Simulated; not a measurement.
**The substitutional impurity Sn_Ca in CaO (Fm-3m) at charge −1**

How does the lattice of CaO (Fm-3m) respond to Sn_Ca at charge −1, and which states lie at the filling edge? The model is a cell of 54 host atoms with 1 Ca taken out and 1 Sn put in.

Method: plane-wave PAW DFT, r2SCAN; relaxation and single points of a defect supercell at fixed charge in a uniform background.

**1. Set-up**

The cell holds 54 atoms: 26 Ca, 27 O and 1 Sn. Its edges and angles: a = 10.173 Å, b = 10.173 Å, c = 10.173 Å, α = 60.0°, β = 60.0°, γ = 60.0°. It derives from CaO (space group Fm-3m). Nearest the centre at fractional (0.667, 0.667, 0.333): Sn51 at 0.00 Å, O28 at 2.40 Å, O44 at 2.40 Å, O32 at 2.40 Å, O34 at 2.40 Å, O46 at 2.40 Å, O50 at 2.40 Å, Ca21 at 3.39 Å. The cell carries charge −1.

Coordinates:

```xyz
54
Lattice="0.0000 7.1931 7.1931 7.1931 0.0000 7.1931 7.1931 7.1931 0.0000" Properties=species:S:1:pos:R:3 pbc="T T T"
Ca    0.0000    0.0000    0.0000
O     2.3977    2.3977    2.3977
Ca    2.3977    2.3977    0.0000
O     4.7954    4.7954    2.3977
Ca    4.7954    4.7954    0.0000
O     7.1931    7.1931    2.3977
Ca    2.3977    0.0000    2.3977
O     4.7954    2.3977    4.7954
Ca    4.7954    2.3977    2.3977
O     7.1931    4.7954    4.7954
Ca    7.1931    4.7954    2.3977
O     9.5908    7.1931    4.7954
Ca    4.7954    0.0000    4.7954
O     7.1931    2.3977    7.1931
Ca    7.1931    2.3977    4.7954
O     9.5908    4.7954    7.1931
Ca    9.5908    4.7954    4.7954
O    11.9885    7.1931    7.1931
Ca    0.0000    2.3977    2.3977
O     2.3977    4.7954    4.7954
Ca    2.3977    4.7954    2.3977
O     4.7954    7.1931    4.7954
Ca    4.7954    7.1931    2.3977
O     7.1931    9.5908    4.7954
Ca    2.3977    2.3977    4.7954
O     4.7954    4.7954    7.1931
Ca    4.7954    4.7954    4.7954
O     7.1931    7.1931    7.1931
Ca    7.1931    7.1931    4.7954
O     9.5908    9.5908    7.1931
Ca    4.7954    2.3977    7.1931
O     7.1931    4.7954    9.5908
Ca    7.1931    4.7954    7.1931
O     9.5908    7.1931    9.5908
Ca    9.5908    7.1931    7.1931
O    11.9885    9.5908    9.5908
Ca    0.0000    4.7954    4.7954
O     2.3977    7.1931    7.1931
Ca    2.3977    7.1931    4.7954
O     4.7954    9.5908    7.1931
Ca    4.7954    9.5908    4.7954
O     7.1931   11.9885    7.1931
Ca    2.3977    4.7954    7.1931
O     4.7954    7.1931    9.5908
Ca    4.7954    7.1931    7.1931
O     7.1931    9.5908    9.5908
Ca    7.1931    9.5908    7.1931
O     9.5908   11.9885    9.5908
Ca    4.7954    4.7954    9.5908
O     7.1931    7.1931   11.9885
Sn    7.1931    7.1931    9.5908
O     9.5908    9.5908   11.9885
Ca    9.5908    9.5908    9.5908
O    11.9885   11.9885   11.9885
```

The host's dielectric constants go in as inputs: 3.85 for the electrons alone, 16.67 with the ions, computed on the host (DFPT, PBEsol, on the r2SCAN cell), and a cell off the functional's own equilibrium shifts the ionic part.

The cell's shortest repeat is 10.2 Å.

The total moment is held at 1 μB.

**2. Relaxing the atoms, r2SCAN**

Each atom starts 0.05 Å or so off its site in a random direction: a symmetric start keeps its symmetry, and would miss off-centre moves and Jahn–Teller distortions. Forces are taken at one point at (¼, ¼, ¼). The cell holds 1 electron more than the neutral one, with a uniform background that keeps it neutral on the whole. The electron count is odd, so at least one spin is unpaired; this run locks the moment at 1 μB.

qm1_M1.relax/input.yaml

```yaml
crystal:
  lattice:
    - [0.0, 2.39769239, 2.39769239]
    - [2.39769239, 0.0, 2.39769239]
    - [2.39769239, 2.39769239, 0.0]
  atoms:
    - { symbol: Ca, position: [0.0, 0.0, 0.0] }
    - { symbol: O, position: [0.5, 0.5, 0.5] }
  supercell: [3, 3, 3]
  defects: [{ substitution: { at: 50, symbol: Sn } }]
total_charge: -1
basis:
  ecutwfc: 500
  xc_grid: 2
hamiltonian:
  xc: r2scan
  pseudopotentials: { kind: paw, paw: { folder: soft_1 } }
kpoints:
  mp_grid: { grid: [1, 1, 1], shift: [0.25, 0.25, 0.25] }
magnetization:
  spin_polarized: true
  initial_magnetization: 1
  spin_locking: { lock_magnetization: hard }
scf:
  occupations: { method: fixed }
  max_iter: 100
output:
  forces: true
  charged_corrections: { epsilon: 3.85, static_epsilon: 16.67 }
relax:
  f_tol: 0.02
  max_steps: 80
  random_displacement: { amplitude: 0.05, seed: 3675 }
checkpoint:
  write: "../qm1_M1.relax.run"
  compress: false
  write_wavefunctions: true
  write_every: 100000
```

Launch:

```bash
dft run input.yaml --threads 4 --pin off --max-ram 15073MiB --backend cpu --events-out ev --progress --plain --runs-dir out
```

Numbers of over 12 decimals in the logs are rounded to 6 here.

Log:

```text
[... repeated set-up lines and file paths are left out, and long positions are rounded to six places ...]
Warning: This run holds its total moment fixed (magnetization.spin_locking.lock_magnetization: hard) and mixes its density by anderson or broyden (scf.mixing.algorithm, typed or taken by auto). [...]
Engine: dft, aarch64-unknown-linux-gnu
Pseudopotentials: kind: paw
Pseudopotential: Ca, paw, valence charge 10, recommended cutoff 500 eV (meta_gga), soft_1/Ca.paw
Pseudopotential: O, paw, valence charge 6, recommended cutoff 500 eV (meta_gga), soft_1/O.paw
Pseudopotential: Sn, paw, valence charge 14, recommended cutoff 500 eV (meta_gga), soft_1/Sn.paw
Functional definition: r2SCAN
  parameter k0 = 0.174
  parameter k1 = 0.065
  parameter a1 = 4.9479
  exchange = r2scan_x(k0 = k0, k1 = k1, a1 = a1)
  correlation = r2scan_c
Crystal: 54 atoms, lattice volume = 744.345 Å³
Basis set: ecut = 500 eV, 18883 PW (Γ), exchange–correlation on 150×150×150 points (8 copies of the dense FFT grid, shifted against one another)
Bands: 273, of which v1, the nominal top of the filled ones, is band 219 counted from 1 (218 counted from 0)
Symmetry: 1 space group operations
k-points: 1
Non-local potential: Ca, projectors of the file, l = 0: 3, l = 1: 2, l = 2: 2
Non-local potential: O, projectors of the file, l = 0: 2, l = 1: 2, l = 2: 1
Non-local potential: Sn, projectors of the file, l = 0: 2, l = 1: 2, l = 2: 2, l = 3: 1
PAW form: soft (Blöchl's): semilocal exchange-correlation on the pseudo side does not see the compensation charge
PAW frozen core: Ca, regenerated for the run's functional (the file was generated under x = pbe(κ = 0.804, μ = 0.219515), c = pbe(β = 0.066725))
PAW frozen core: O, regenerated for the run's functional (the file was generated under x = pbe(κ = 0.804, μ = 0.219515), c = pbe(β = 0.066725))
PAW frozen core: Sn, regenerated for the run's functional (the file was generated under x = pbe(κ = 0.804, μ = 0.219515), c = pbe(β = 0.066725))
PAW one-centre angular grid: Ca, 302 points (default); XC on 160 Gauss nodes
PAW one-centre angular grid: O, 302 points (default); XC on 160 Gauss nodes
PAW one-centre angular grid: Sn, 590 points (default); XC on 160 Gauss nodes
Initial density: superposition of atomic densities (chi_scale 0.1, normalization cell, long waves kept (reshape's long-wave potential 0.30 eV rms))
Starting moments: Σ|m| = 1 μB on 54 of 54 sites
Initial wavefunctions: pseudopotential atomic-orbital guess
Functional: x = r2scan, c = r2scan; τ floored in thin density (d = 2e-4 eV/Å³)
SCF iter   1: F=—  HF=-68850.290929 eV  |F-HF|=—  |Δ(HF+E_count)|=         —  Δρ=4.80e-2 (↑4.80e-2 ↓4.72e-2)  dr2=9.24e1  dr2_τ=3.85e-1  dr2_m=9.41e-3  M=1.000 μB ∫|m|=1.007 μB  β_m=1.20  ethr=3.10e-3  ⟨swp⟩=14.0  Hψ=4116  notcnv=0  defer=98
preconditioner: auto → Resta (q_TF=auto, 2.497 Å⁻¹)  ε∞=3.2  [insulator: Δε(μ)=0.026 eV  Ē_g=18.037 eV  n_scr=180 (ndim 8)  ℏωp=26.7 eV  f_vac=0.000  ε∞_Penn≈3.2]
spin=Collinear: Resta preconditioning applied to the charge; magnetization (m = ρ↑ − ρ↓) channel mixes plain (no charge-response kernel on spin).
SCF iter   2: F=—  HF=-68838.677967 eV  |F-HF|=—  |Δ(HF+E_count)|=    1.16e1  Δρ=1.86e-2 (↑1.86e-2 ↓1.86e-2)  dr2=1.26e1  dr2_τ=2.85e-1  dr2_m=1.61e-3  M=1.000 μB ∫|m|=1.048 μB  β_m=1.20  ethr=3.10e-3  ⟨swp⟩=5.0  Hψ=1273  notcnv=0  defer=104  κ⁻¹=1.0e0(r=1)
SCF iter   3: F=—  HF=-68838.007617 eV  |F-HF|=—  |Δ(HF+E_count)|=   6.70e-1  Δρ=1.21e-2 (↑1.21e-2 ↓1.21e-2)  dr2=5.49e0  dr2_τ=5.33e-2  dr2_m=7.50e-4  M=1.000 μB ∫|m|=1.083 μB  β_m=1.20  ethr=2.89e-3  ⟨swp⟩=2.0  Hψ=598  notcnv=0  defer=98  κ⁻¹=2.6e-2(r=2)
SCF iter   4: F=—  HF=-68838.901055 eV  |F-HF|=—  |Δ(HF+E_count)|=   8.93e-1  Δρ=5.38e-3 (↑5.35e-3 ↓5.38e-3)  dr2=8.35e-1  dr2_τ=1.05e-2  dr2_m=8.44e-4  M=1.000 μB ∫|m|=1.131 μB  β_m=1.20  ethr=1.26e-3  ⟨swp⟩=4.0  Hψ=1065  notcnv=0  defer=104  κ⁻¹=5.5e-3(r=3)
SCF iter   5: F=—  HF=-68839.128034 eV  |F-HF|=—  |Δ(HF+E_count)|=   2.27e-1  Δρ=2.90e-3 (↑2.90e-3 ↓2.88e-3)  dr2=1.69e-1  dr2_τ=4.04e-3  dr2_m=7.21e-5  M=1.000 μB ∫|m|=1.132 μB  β_m=1.20  ethr=1.91e-4  ⟨swp⟩=2.0  Hψ=754  notcnv=0  defer=104  κ⁻¹=1.4e-3(r=4)
SCF iter   6: F=—  HF=-68839.167110 eV  |F-HF|=—  |Δ(HF+E_count)|=   3.91e-2  Δρ=1.60e-3 (↑1.59e-3 ↓1.60e-3)  dr2=5.13e-2  dr2_τ=1.09e-3  dr2_m=2.68e-5  M=1.000 μB ∫|m|=1.132 μB  β_m=1.20  ethr=3.87e-5  ⟨swp⟩=2.0  Hψ=453  notcnv=0  defer=105  κ⁻¹=2.5e-4(r=5)
SCF iter   7: F=—  HF=-68839.183738 eV  |F-HF|=—  |Δ(HF+E_count)|=   1.66e-2  Δρ=2.92e-4 (↑2.92e-4 ↓2.86e-4)  dr2=1.45e-3  dr2_τ=4.41e-5  dr2_m=2.27e-5  M=1.000 μB ∫|m|=1.130 μB  β_m=1.20  ethr=1.17e-5  ⟨swp⟩=3.0  Hψ=622  notcnv=0  defer=105  κ⁻¹=2.1e-5(r=6)
SCF iter   8: F=—  HF=-68839.186233 eV  |F-HF|=—  |Δ(HF+E_count)|=   2.50e-3  Δρ=2.05e-4 (↑2.04e-4 ↓2.05e-4)  dr2=5.71e-4  dr2_τ=2.65e-5  dr2_m=1.44e-6  M=1.000 μB ∫|m|=1.128 μB  β_m=1.20  ethr=3.32e-7  ⟨swp⟩=3.0  Hψ=717  notcnv=0  defer=105  κ⁻¹=3.0e-6(r=7)
SCF iter   9: F=—  HF=-68839.186847 eV  |F-HF|=—  |Δ(HF+E_count)|=   6.13e-4  Δρ=7.27e-5 (↑6.98e-5 ↓7.27e-5)  dr2=6.70e-5  dr2_τ=3.87e-6  dr2_m=1.24e-6  M=1.000 μB ∫|m|=1.127 μB  β_m=1.20  ethr=1.31e-7  ⟨swp⟩=2.5  Hψ=889  notcnv=0  defer=105  κ⁻¹=4.7e-7(r=8)
SCF iter  10: F=—  HF=-68839.186915 eV  |F-HF|=—  |Δ(HF+E_count)|=   6.82e-5  Δρ=3.37e-5 (↑3.37e-5 ↓3.26e-5)  dr2=1.55e-5  dr2_τ=4.23e-7  dr2_m=2.62e-7  M=1.000 μB ∫|m|=1.126 μB  β_m=1.20  ethr=1.53e-8  ⟨swp⟩=2.0  Hψ=880  notcnv=0  defer=105  κ⁻¹=2.8e-6(r=8)
SCF iter  11: F=-68839.186922 eV  HF=-68839.186921 eV  |F-HF|=4.58e-7  |Δ(HF+E_count)|=   6.31e-6  Δρ=1.43e-5 (↑1.38e-5 ↓1.43e-5)  dr2=3.53e-6  dr2_τ=7.00e-8  dr2_m=1.72e-8  M=1.000 μB ∫|m|=1.126 μB  ethr=2.29e-9  ⟨swp⟩=5.0  Hψ=1541  notcnv=0
SCF 1 converged in 11 iterations: F = -68839.186922 eV  dr2 = 3.53e-6
  greatest PAW one-centre occupation: 0.995 electrons in one spin orbital (limit 2), on the Ca atom at site 38 (counted from 0), in its partial waves of l = 0
relax step   1: F+E_penalty+E_count = -68839.18692161 eV  Δ(F+E_penalty+E_count) = +0.000e0 eV  max|allowed force component| = 1.179e0 eV/Å  Δτ_max = 0.0000 Å  (11 SCF iters, dr2 threshold 1.00e-5 eV, accepted)
[... the SCF cycles and remarks between the steps are left out from here to the last step ...]
relax step   2: F+E_penalty+E_count = -68839.30910034 eV  Δ(F+E_penalty+E_count) = -1.222e-1 eV  max|allowed force component| = 1.023e0 eV/Å  Δτ_max = 0.1946 Å  (9 SCF iters, dr2 threshold 8.68e-5 eV, accepted)
[...]
SCF iter   2: F=—  HF=-68840.043409 eV  |F-HF|=—  |Δ(HF+E_count)|=   8.33e-4  Δρ=1.70e-4 (↑1.69e-4 ↓1.70e-4)  dr2=7.80e-4  dr2_τ=1.52e-5  dr2_m=7.78e-8  M=1.000 μB ∫|m|=1.118 μB  β_m=1.20  ethr=4.98e-7  ⟨swp⟩=2.0  Hψ=1016  notcnv=0  defer=104  κ⁻¹=1.0e0(r=1)
SCF iter   3: F=—  HF=-68840.043317 eV  |F-HF|=—  |Δ(HF+E_count)|=   9.15e-5  Δρ=1.04e-4 (↑1.04e-4 ↓1.04e-4)  dr2=2.39e-4  dr2_τ=5.08e-6  dr2_m=2.54e-8  M=1.000 μB ∫|m|=1.118 μB  β_m=1.20  ethr=1.78e-7  ⟨swp⟩=2.0  Hψ=815  notcnv=0  defer=102  κ⁻¹=3.1e-2(r=2)
SCF iter   4: F=—  HF=-68840.043338 eV  |F-HF|=—  |Δ(HF+E_count)|=   2.04e-5  Δρ=4.35e-5 (↑4.35e-5 ↓4.35e-5)  dr2=4.02e-5  dr2_τ=9.13e-7  dr2_m=3.60e-9  M=1.000 μB ∫|m|=1.118 μB  β_m=1.20  ethr=5.46e-8  ⟨swp⟩=2.0  Hψ=836  notcnv=0  defer=92  κ⁻¹=2.1e-3(r=3)
SCF iter   5: F=—  HF=-68840.044781 eV  |F-HF|=—  |Δ(HF+E_count)|=   1.44e-3  Δρ=1.74e-5 (↑1.74e-5 ↓1.73e-5)  dr2=8.62e-6  dr2_τ=1.14e-7  dr2_m=3.42e-9  M=1.000 μB ∫|m|=1.118 μB  β_m=1.20  ethr=9.19e-9  ⟨swp⟩=2.0  Hψ=815  notcnv=0  defer=92  κ⁻¹=2.6e-4(r=4)
SCF iter   6: F=—  HF=-68840.044783 eV  |F-HF|=—  |Δ(HF+E_count)|=   1.25e-6  Δρ=5.12e-6 (↑4.86e-6 ↓5.12e-6)  dr2=4.65e-7  dr2_τ=1.47e-8  dr2_m=5.76e-9  M=1.000 μB ∫|m|=1.118 μB  β_m=1.20  ethr=1.97e-9  ⟨swp⟩=2.0  Hψ=836  notcnv=0  defer=92  κ⁻¹=2.5e-5(r=5)
SCF iter   7: F=—  HF=-68840.044783 eV  |F-HF|=—  |Δ(HF+E_count)|=   1.59e-7  Δρ=3.52e-6 (↑3.52e-6 ↓3.46e-6)  dr2=1.39e-7  dr2_τ=6.78e-9  dr2_m=8.63e-10  M=1.000 μB ∫|m|=1.118 μB  β_m=1.20  ethr=2.29e-11  ⟨swp⟩=4.0  Hψ=1593  notcnv=0  κ⁻¹=9.5e-6(r=6)
SCF iter   8: F=-68840.044783 eV  HF=-68840.044783 eV  |F-HF|=1.69e-8  |Δ(HF+E_count)|=   1.02e-7  Δρ=1.37e-6 (↑1.35e-6 ↓1.37e-6)  dr2=2.15e-8  dr2_τ=9.43e-10  dr2_m=2.33e-10  M=1.000 μB ∫|m|=1.118 μB  ethr=2.29e-11  ⟨swp⟩=4.0  Hψ=1537  notcnv=0
SCF 6 converged in 8 iterations: F = -68840.044783 eV  dr2 = 2.15e-8
relax step   6: F+E_penalty+E_count = -68840.04478293 eV  Δ(F+E_penalty+E_count) = -1.142e-3 eV  max|allowed force component| = 3.139e-3 eV/Å  Δτ_max = 0.0084 Å  (8 SCF iters, accepted)
NSCF: frozen V_eff on 1 k-points
the band table was solved once a step of the walk had ended and its energy, with any forces and stress, was formed, with the checks that follow a solve (2489 applications of the Hamiltonian). They found nothing against the state; [...]
iter 1 solved again at ethr=4.93e-12 eV; its pass at ethr=3.10e-3 eV (dr2=2.15e-8 eV) is discarded
SCF iter   1: F=—  HF=-68840.044783 eV  |F-HF|=—  |Δ(HF+E_count)|=         —  Δρ=1.37e-6 (↑1.34e-6 ↓1.37e-6)  dr2=2.15e-8  dr2_τ=9.42e-10  dr2_m=2.33e-10  M=1.000 μB ∫|m|=1.118 μB  β_m=1.20  ethr=4.93e-12  ⟨swp⟩=1.0  Hψ=1516  notcnv=0
SCF iter   2: F=-68840.044783 eV  HF=-68840.044783 eV  |F-HF|=1.09e-8  |Δ(HF+E_count)|=   8.09e-9  Δρ=9.90e-7 (↑9.90e-7 ↓9.85e-7)  dr2=1.19e-8  dr2_τ=5.23e-10  dr2_m=1.07e-11  M=1.000 μB ∫|m|=1.118 μB  ethr=4.93e-12  ⟨swp⟩=3.0  Hψ=1155  notcnv=0
SCF 7 converged in 2 iterations: F = -68840.044783 eV  dr2 = 1.19e-8
NSCF: frozen V_eff on 1 k-points
the band table was solved once a step of the walk had ended and its energy, with any forces and stress, was formed, with the checks that follow a solve (1760 applications of the Hamiltonian). They found nothing against the state; [...]
SCF converged after 2 iterations
Stability not checked: this state was not tested for a lower state beside it, because the mixer in use, unlike msr1, does not test its closes by its own steps (another_mixer; see scf.mixing.algorithm and scf.lower_state_search)
Magnetization: 1.0000 μB (219.0000 up, 218.0000 down)
Absolute magnetization: 1.1205 μB (∫|ρ↑−ρ↓|, with the PAW one-centre terms)
Spin contamination: 0.0003 ħ² per cell (⟨S²⟩ above its minimum at these occupations)
Per-site moments (μB) at R_I (Å): [(0.012706, 0.960403), (-0.00130997, 0.983950), (0.016493, 0.988551), [... 51 left out ...]
Free energy (F): -68840.044783 eV
Harris-Foulkes:  -68840.044783 eV  (|F-HF|=1.09e-8)
Internal energy: -68840.044783 eV  (E = F + TS)
E sigma→0 (E₀):  -68840.044783 eV
Fermi energy:    12.190601 (↑ 12.190601, ↓ 9.314460) eV
--- Per-component energies (eV) ---
  E_band       = -2963.983728
  E_kinetic    = 11454.835864
  E_local      = -24210.876762  (includes V_loc(G=0)·N_el)
  E_nonlocal   = 3873.857130
  E_hartree    = 8209.151851
  E_xc         = -5402.330062
  E_vxc        = -7614.387495  (∫ρ·V_xc dr)
  E_paw        = -31489.114641  (= ΣΔE_a)
  E_vpaw       = -3353.519244  (= ΣTr[D̂ρ^β])
  E_aug_tail   = 0.007393  (compensation charges beyond the density's cutoff)
  E_vtau       = 467.795784  (kinetic-family band-sum trace: ∫τ·v_τ [+ j·A + Jᵃ·Aᵃ] dr)
  E_ewald      = -31269.711163
  E_core_change = -5.864393  (= ΣΔE_core)
  E_smearing   = -0.000000  (= −TS)
  E_closure    = -0.000000  (closes the sum)
  E_deformation_potential = -19.330577  (in the stress; not in F)
  Σ components = -68840.044783   (vs F -68840.044783, Δ=0.00e0)
--- Forces (eV/Å), atoms counted from 1 ---
  atom   1  Ca    -0.00022676     0.00169048    -0.00357522
  atom   2  O     -0.00057097     0.00048193    -0.00221422
  [... 25 atoms left out ...]
  atom  28  O     -0.00092259     0.00174627     0.00070617
  [... 3 atoms left out ...]
  atom  32  O      0.00155415     0.00187592    -0.00018007
  atom  33  Ca    -0.00178107    -0.00035148    -0.00380649
  atom  34  O      0.00211189    -0.00092088     0.00089074
  atom  35  Ca     0.00204070     0.00129727    -0.00235132
  [... 8 atoms left out ...]
  atom  44  O      0.00258431     0.00213472    -0.00385828
  atom  45  Ca    -0.00093131    -0.00119687    -0.00275062
  atom  46  O     -0.00140125     0.00141151    -0.00166716
  [... 3 atoms left out ...]
  atom  50  O      0.00199206    -0.00000721     0.00072928
  atom  51  Sn    -0.00088950     0.00159265    -0.00039615
  [... 3 atoms left out ...]
  max |Σ_I F_I| component: 7.89e-2 eV/Å
--- Charged-cell corrections in eV (Makov–Payne, q = -1.000 e, ε = 16.670) ---
  F (periodic)     = -68840.044783  (uncorrected; the corrections below are reported, never added to it)
  E_corr1          = +0.137647  (monopole, q²α_M/2εL)
  F Makov-Payne    = -68839.907136  (F + E_corr1; no measured alignment; for a localised charge, not one spread in a band: unchecked)
  no potential alignment in this run, which stands beside a crystal: run the host's input off dft write-host-input, and read the two finished runs by dft place-levels (neither reads a slab, a wire or a sheet, whose cell leaves a vacuum)
--- Band table (eV) ---
  k-point 0 ↑: bands = ["-31.4489", "-31.4119", "-31.3991", "-31.3986", [... 265 left out ...] "16.0114", "16.0158", "16.0161", "16.0647"]
  k-point 0 ↓: bands = ["-31.4278", "-31.3908", "-31.3791", "-31.3785", [... 265 left out ...] "16.0426", "16.0444", "16.0448", "16.1077"]
--- Relaxed structure (6 steps of the walk, 5 accepted, 0 SCFs on fresh bases) ---
  F+E_penalty+E_count = -68840.04478293 eV   max|allowed force component| = 3.139e-3 eV/Å
  atoms:
    - { symbol: Ca, position: [0.001132, 0.000763, -0.001011] }
    - { symbol: O, position: [0.166029, 0.165640, 0.168216] }
    [... 25 atoms left out ...]
    - { symbol: O, position: [0.492840, 0.492683, 0.508507] }
    [... 3 atoms left out ...]
    - { symbol: O, position: [0.493023, 0.840457, 0.160662] }
    - { symbol: Ca, position: [0.332669, 0.665965, 0.333943] }
    - { symbol: O, position: [0.492778, 0.838803, 0.506756] }
    - { symbol: Ca, position: [0.332094, 0.665876, 0.668308] }
    [... 8 atoms left out ...]
    - { symbol: O, position: [0.841047, 0.492530, 0.160282] }
    - { symbol: Ca, position: [0.666361, 0.332439, 0.333877] }
    - { symbol: O, position: [0.839383, 0.492274, 0.507050] }
    [... 3 atoms left out ...]
    - { symbol: O, position: [0.839249, 0.838967, 0.160266] }
    - { symbol: Sn, position: [0.666402, 0.666633, 0.334201] }
    [... 3 atoms left out ...]
```

The job ended after 4.7 min (4 threads of Arm Neoverse V1, shared host; peak memory 3.2 GiB; 18 min of CPU time).

The steps of the relaxation:

```
step  energy less that of the first step (eV)  largest force component (eV/Å)
   1                                   0.0000                          1.1786
   2                                  -0.1222                          1.0225
   3                                  -0.8484                          0.1095
   4                                  -0.8567                          0.0348
   5                                  -0.8562                          0.0483
   6                                  -0.8579                          0.0031
```

Relaxation step 5 was tried and not accepted.

The atoms that moved most (Å, from the sites as typed, ahead of the random displacement, the mean shift of all atoms taken out):

```
atom      dx      dy      dz  length
 O44  -0.100   0.007   0.008   0.100
 O28   0.008   0.007  -0.098   0.098
 O32   0.008  -0.096   0.008   0.097
 O46  -0.005   0.092  -0.006   0.092
 O50  -0.006  -0.006   0.090   0.090
 O34   0.088  -0.006  -0.006   0.088
 Ca7  -0.023   0.001   0.001   0.023
Ca19   0.001  -0.022   0.001   0.022
```

The largest force component ends at 0.0031 eV/Å, within the tolerance of 0.02 eV/Å. The energy fell by 0.86 eV, counted from the randomly displaced start.

Neighbours of Sn51 at the end:

```
atom  distance (Å)
 O34         2.480
 O50         2.483
 O46         2.488
 O32         2.495
 O28         2.500
 O44         2.503
Ca39         3.393
Ca53         3.394
Ca15         3.395
Ca21         3.399
Ca37         3.399
Ca33         3.400
Ca35         3.400
Ca49         3.400
Ca13         3.401
Ca45         3.401
```

(Part 1 of 2 ends here.)

[Logs are printed without paths, hosts, clocks, repeated set-up lines and the standing remarks that a program may print on its own settings, such as how far it seeks lower states.]

[Hosts, paths, dates, database ids (printed as entryN), source tags and the programs' standing remarks are cut or masked in the printed files.]

[A defect's name tells the site on which it was built; relaxed atoms can leave that site.]

[For some hosts the program warned that the k-mesh of the response run may be too coarse for force constants and the static dielectric constant; such warnings are not shown here.]
